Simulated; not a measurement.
# MgO (Fm-3m):V_O-Zn_Mg, thermodynamic levels from a 54-atom cell, part 2 of 2

Aim: at which Fermi levels does V_O-Zn_Mg in MgO (Fm-3m) change its charge? The model is a cell of 54 host atoms with 1 site emptied and Zn put on another atom's site.

Place-levels on r2SCAN runs: charge-transition levels and formation energies with image-charge correction and potential alignment at the atomic sites; PAW set soft_1.

So far: The starting structure; What was run first; place-levels, r2SCAN.

## Step 3: place-levels, r2SCAN (continued)

Levels between the charges placed, in eV above the valence top:

```
        gap (eV)  (+3/+2)  (+2/+1)  (+1/0)  (0/−1)
r2SCAN      5.68    -0.03     1.68    2.63    6.02
```

Corrections by state:

| charge | moment (μB) | image terms and alignment (eV) | band filling (eV) | ε used | over the lowest of its charge, as the program ranks them, band filling apart (eV) |
| --- | --- | --- | --- | --- | --- |
| +3 | 1.0 | 1.727 | -0.965 | 10.37 | 0.000 |
| +2 | 0.0 | 0.813 | - | 10.37 | 0.000 |
| +1 | 1.0 | 0.154 | - | 10.37 | 0.000 |
| 0 | 0.0 | 0.000 | - | - | 0.000 |
| −1 | 1.0 | 0.343 | -0.120 | 10.37 | 0.000 |
| +2 | 2.0 | 0.658 | - | 10.37 | 2.268 |
| 0 | 2.0 | 0.000 | - | - | 2.903 |

The charged structures listed were also run neutral, and place-levels reads from each pair, by the potential or the spins, how wide the charge is by which they differ; that can be the carrier of either run.

```
charge  rms radius (Å)  spread where it is widest against the cell (Å)  wide from (Å)  reading
    +3             2.1                                            1.22           1.26   narrow
    +2             1.4                                            0.83           1.26   narrow
    +1             1.4                                            0.80           1.26   narrow
    −1             2.0                                            1.19           1.26   narrow
```

The neutral runs of these pairs need not share the spin of the lowest neutral state, and very wide values only mean spread over the cell.

From the program's caveats on the states, each cut to its opening words:

- charge +3 (1 μB): it parts from the run that its charge is read beside by 3 carriers, of which the mean alone is read, by its potential at epsilon 3.24, taken for that of held [...]
- charge +3 (1 μB): a band-filling correction moves a carrier to the host's band edge, which changes its energy by -0.965 eV
- charge +3 (1 μB), +2, +1 (1 μB), 0, −1 (1 μB), +2 (2 μB), 0 (2 μB): its alignment with the host at atomic sites is doubtful: the cell is too small to show whether the defect's potential has decayed: take a larger one
- charge +3 (1 μB): the far atoms show a dipole or second moment of the defect's charge, for which the correction takes or leaves out 0.659 eV: further moments aren't read, and [...]
- charge +3 (1 μB), +1 (1 μB), −1 (1 μB), +2 (2 μB), 0 (2 μB): flagged: stability check not made
- charge +2: it parts from the run that its charge is read beside by 2 carriers, of which the mean alone is read, by its potential at epsilon 3.24, taken for that of held [...]
- charge +2: the far atoms show a dipole or second moment of the defect's charge, for which the correction takes or leaves out 1.178 eV: further moments aren't read, and [...]
- charge +1 (1 μB): the far atoms show a dipole or second moment of the defect's charge, for which the correction takes or leaves out 0.352 eV: further moments aren't read, and [...]
- charge 0: the far atoms show a dipole or second moment of the defect's charge, for which the correction takes or leaves out 0.481 eV: further moments aren't read, and [...]
- charge −1 (1 μB): a band-filling correction moves a carrier to the host's band edge, which changes its energy by -0.120 eV
- charge −1 (1 μB): the far atoms show a dipole or second moment of the defect's charge, for which the correction takes or leaves out 1.063 eV: further moments aren't read, and [...]
- charge +2 (2 μB): it parts from the run at its places by a charge that spreads by about 1.4 Å along one vector (1.3 Å or more is wide), by its potential at epsilon 3.24, taken [...]
- charge +2 (2 μB): the far atoms show a dipole or second moment of the defect's charge, for which the correction takes or leaves out 0.083 eV: further moments aren't read, and [...]
- charge +2 (2 μB): its moments are held at its close (magnetization.spin_locking), by a field of 1.101 eV a Bohr magneton, and its energy and levels are of the state that this [...]

Chemical potentials of the elements' reference phases, run alike. Formation energy by charge state (elemental references; gap 5.68 eV):

```
charge  at valence top (eV)  at conduction bottom (eV)  correction included (eV)
    +3                 5.15                      22.19                      0.76
    +2                 5.12                      16.48                      0.81
    +1                 6.80                      12.48                      0.15
     0                 9.43                       9.43                      0.00
    −1                15.44                       9.77                      0.22
```

(Fermi level (eV), lowest formation energy (eV)): (0.00, 5.12), (0.52, 6.15), (1.03, 7.18), (1.55, 8.22), (2.06, 8.87), (2.58, 9.38), (3.10, 9.43), (3.61, 9.43), (4.13, 9.43), (4.65, 9.43), (5.16, 9.43), (5.68, 9.43)

## Step 4: The same at the relaxations' own k-points

The relaxations' own energies give the levels at their sampling, for comparison.

Contents of levels.relax_mesh.yaml:

```yaml
host:
  run: host.relax.run
states: [qm1_M1.relax.run, q0.relax.run, q0_M2.relax.run, qp1_M1.relax.run, qp2.relax.run, qp2_M2.relax.run, qp3_M1.relax.run]
chemical_potentials:
  O:
    energy: -565.989614
    dataset: <sha256 of the dataset>
  Mg:
    energy: -1926.407918
    dataset: "<sha256 of the dataset>"
  Zn:
    energy: -3325.676395
    dataset: "<sha256 of the dataset>"
```

Command:

```
$ dft place-levels levels.relax_mesh.yaml -- --threads 4 --pin off --max-ram 15073MiB
```

The log of the run:

```text
[...]
(+2/+1) 1.475 eV above the valence edge, 4.184 eV under the conduction edge
(+1/0) 2.424 eV above the valence edge, 3.235 eV under the conduction edge
[...]
formation energy of charge +3: +5.155 eV with the Fermi level at the valence edge
formation energy of charge +2: +5.146 eV with the Fermi level at the valence edge
formation energy of charge +1: +6.621 eV with the Fermi level at the valence edge
formation energy of charge 0: +9.046 eV with the Fermi level at the valence edge
formation energy of charge -1: +15.062 eV with the Fermi level at the valence edge
  edges by r2scan, gap 5.659 eV; the host is sampled to repeats of 8.93 Å
[... the lines on each state left out ...]
```

The job ended after 0.17 s (4 threads of Arm Neoverse V2, shared host).

Levels between neighbouring charges, in eV above the valence top:

```csv
,gap (eV),(+3/+2),(+2/+1),(+1/0),(0/−1)
"one point at (¼, ¼, ¼)",5.66,-0.01,1.48,2.42,6.02
a 2×2×2 shifted mesh,5.68,-0.03,1.68,2.63,6.02
```

Going from one point at (¼, ¼, ¼) to a 2×2×2 shifted mesh moves the levels that carry no band-filling term by up to 0.21 eV and formation energies against the elements by up to 0.38 eV; band-filling terms, which differ between samplings, are in these energies.

## Step 5: Outcome

* gap of the host: 5.68 eV (r2SCAN)
* level (plus 3/plus 2): 0.03 eV below the valence top (-1.00 eV above the valence top without the band-filling term)
* level (plus 2/plus 1): 1.68 eV above the valence top
* level (plus 1/0): 2.63 eV above the valence top
* level (0/minus 1): 6.02 eV above the valence top, past the conduction bottom (6.14 eV above the valence top without the band-filling term)
* lowest of the charges placed, just above the valence top (0.02 eV): +2
* lowest of the charges placed, just below the conduction bottom (0.02 eV): 0
* lowest formation energy at mid-gap of the charges run, elemental references: 9.43 eV

In words: Of the charges placed (−1, 0, +1, +2 and +3), the lowest changes at 1.68 eV (+2/+1) and 2.63 eV (+1/0) above the valence top, in a gap of 5.68 eV. States placed: +3 at 1 μB; +2 at 0 μB and 2 μB; +1 at 1 μB; 0 at 0 μB and 2 μB; −1 at 1 μB. Other spin states or structures, where not listed, weren't placed. The program finds carriers beyond a band edge of the host and adds a band-filling term at charge −1 (-0.12 eV) and +3 (-0.97 eV); steps to such a charge show no bound level, and a defect level inside a band would be read the same way. Corrections reach 1.7 eV, so the cell is small for these charges and their levels are rough. Zn is taken at its element; compounds, which aren't counted here, bound the chemical potentials and would shift these formation energies. Going from one point at (¼, ¼, ¼) to a 2×2×2 shifted mesh moves the levels that carry no band-filling term by up to 0.21 eV and formation energies against the elements by up to 0.38 eV; band-filling terms, which differ between samplings, are in these energies. The program doubts the alignment of potentials for at least one state, a sign that the cell is small. Keep in mind: the images are only 8.9 Å apart; r2SCAN makes the gap too small and tends to spread out bound carriers; where a gas molecule sets a chemical potential or the host's formation energy, its binding is uncorrected; force components of up to 0.16 eV/Å remain in a run at the final settings.

Calculation against experiment:

```
                             quantity  measured           r2SCAN
band gap (least gap of the host) (eV)      7.83  5.68 (-2.15 eV)
```

Measured values from arxiv:0908.1581 (2009).

Verdict: The band gap is off by -2.15 eV: a clear miss. Local and semilocal functionals usually give gaps below the measured ones. Zero-point and thermal motion shift the measured gap.

[Logs are printed without paths, hosts, clocks, repeated set-up lines and the standing remarks that a program may print on its own settings, such as how far it seeks lower states.]

[Hosts, paths, dates, database ids (printed as entryN), source tags and the programs' standing remarks are cut or masked in the printed files.]

[Where a table of states has a column of steps, it counts the stored structures, which are thinned; the runs took as many ionic steps or more.]

[A defect's name tells the site on which it was built; relaxed atoms can leave that site.]

[For some hosts the program warned that the k-mesh of the response run may be too coarse for force constants and the static dielectric constant; such warnings are not shown here.]
